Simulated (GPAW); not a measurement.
Entries from a set of simulations; values are calculated unless marked as measured.

```cif
data_gan
_symmetry_space_group_name_H-M 'F-43m'
_symmetry_Int_Tables_number 216
_cell_length_a 4.5070
_cell_length_b 4.5070
_cell_length_c 4.5070
_cell_angle_alpha 90.000
_cell_angle_beta 90.000
_cell_angle_gamma 90.000
_cell_volume 91.55
loop_
_atom_site_label
_atom_site_type_symbol
_atom_site_symmetry_multiplicity
_atom_site_Wyckoff_symbol
_atom_site_fract_x
_atom_site_fract_y
_atom_site_fract_z
_atom_site_occupancy
Ga1 Ga 4 a 0.00000 0.00000 0.00000 1
N1 N 4 d 0.25000 0.25000 0.75000 1
_calc_subject 'Optical response of GaN'
_calc_method 'DFT, LDA, plane-wave PAW (GPAW data sets), scalar-relativistic, RPA, optical limit'
_calc_program 'GPAW 26.7.0'
_calc_settings 'response mesh 13×13×13, line width 0.15 eV, local field cutoff 50 eV, cutoff 500 eV, RPA kernel'
_calc_cost '1 run, 3.1 s in all on 1 thread of Arm Neoverse V2, shared host (the runs of this entry)'
_calc_notes 'Excitons and phonon-assisted transitions are missing; LDA gaps are as a rule too small, which pulls the onset down and ε∞ up. Distinct maxima of Im ε, read by a parabola through the highest points, lie at 6.06 eV (7.5), 7.10 eV (8.0), 7.67 eV (7.1) and 9.05 eV (5.7).'
_calc_electronic_dielectric_constant_eps_infinity_mean_over_x_y_and_z_by_symmetry_where_fewer_were_run_rpa '5.89'
_calc_main_peak_of_im_epsilon_first_axis '7.10 eV'
```

[Machine, clock and banner lines and Python warnings are left out of the logs.]

[Logs are printed without paths, hosts, clocks, repeated set-up lines and the standing remarks that a program may print on its own settings, such as how far it seeks lower states.]

[Hosts, paths, dates, database ids (printed as entryN), source tags and the programs' standing remarks are cut or masked in the printed files.]
